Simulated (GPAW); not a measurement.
Computed results, one entry a study. Some values are withheld and marked by numbers in brackets.

## SrLi2SnS4 (I-42m): one start, several treatments of the self-energy

Symmetry: I-42m, No. 121, tetragonal system. Conventional cell: a = 6.659 Å, b = 6.659 Å, c = 7.918 Å, α = 90.00°, β = 90.00°, γ = 90.00°. Li has 4 S at 2.47 Å nearest. Nearest to Sr lie 8 S at 3.08 to 3.25 Å. Nearest to Sn lie 4 S at 2.37 Å. Nearest to S lie 1 Sn at 2.37 Å and 2 Li at 2.47 Å and 2 Sr at 3.08 to 3.25 Å. Farther neighbours and most contacts between anions are not listed.

```
method                                  : DFT, PBE, plane waves, PAW (and 3 further levels or steps)
program                                 : GPAW 26.7.0
settings of one run                     : cutoff 600 eV, GPAW PAW setups 1.2.1 data release, 2×2×2 k-mesh, nbands 408
cost                                    : 6 runs, 7.6 min in all on 4 MPI ranks of Arm Neoverse V2, shared host (the runs of this entry)
notes                                   : The cell and positions come from the Crystallography Open Database and are kept as given unless a step says otherwise. Limits: no spin-orbit coupling. Bands and cutoff are finite, so the gap is not at the basis limit. The miss can reach some tenths of an eV and take either sign; the mesh is an error of its own. The 2×2×2 mesh is coarse for this cell, which bears on the long-range parts of exchange and screening.
G0W0, Godby-Needs plasmon pole          : 4.117 eV
one-shot HSE06                          : 3.758 eV
G0W0, extrapolated in the cutoff        : 4.218 eV
one-shot Hartree-Fock                   : [1]
G0W0, full frequency, Hilbert transform : 4.098 eV
known limits                            : not at the basis limit; no spin-orbit coupling; coarse k mesh
```

**Question.** What are the withheld values?

[1] one-shot Hartree-Fock (SrLi2SnS4): 10.040 eV. Bare exchange alone opens the gap to 10.04 eV; against G0W0, correlation takes back 5.92 eV.

[Paths, hosts, dates, memory and timing lines, banners, echoed tables and standing remarks are left out of the program output.]

[Logs are printed without paths, hosts, clocks, repeated set-up lines and the standing remarks that a program may print on its own settings, such as how far it seeks lower states.]

[Runs of the session that timed out or met a known fault of the program may be left out.]

[Hosts, paths, dates, database ids (printed as entryN), source tags and the programs' standing remarks are cut or masked in the printed files.]
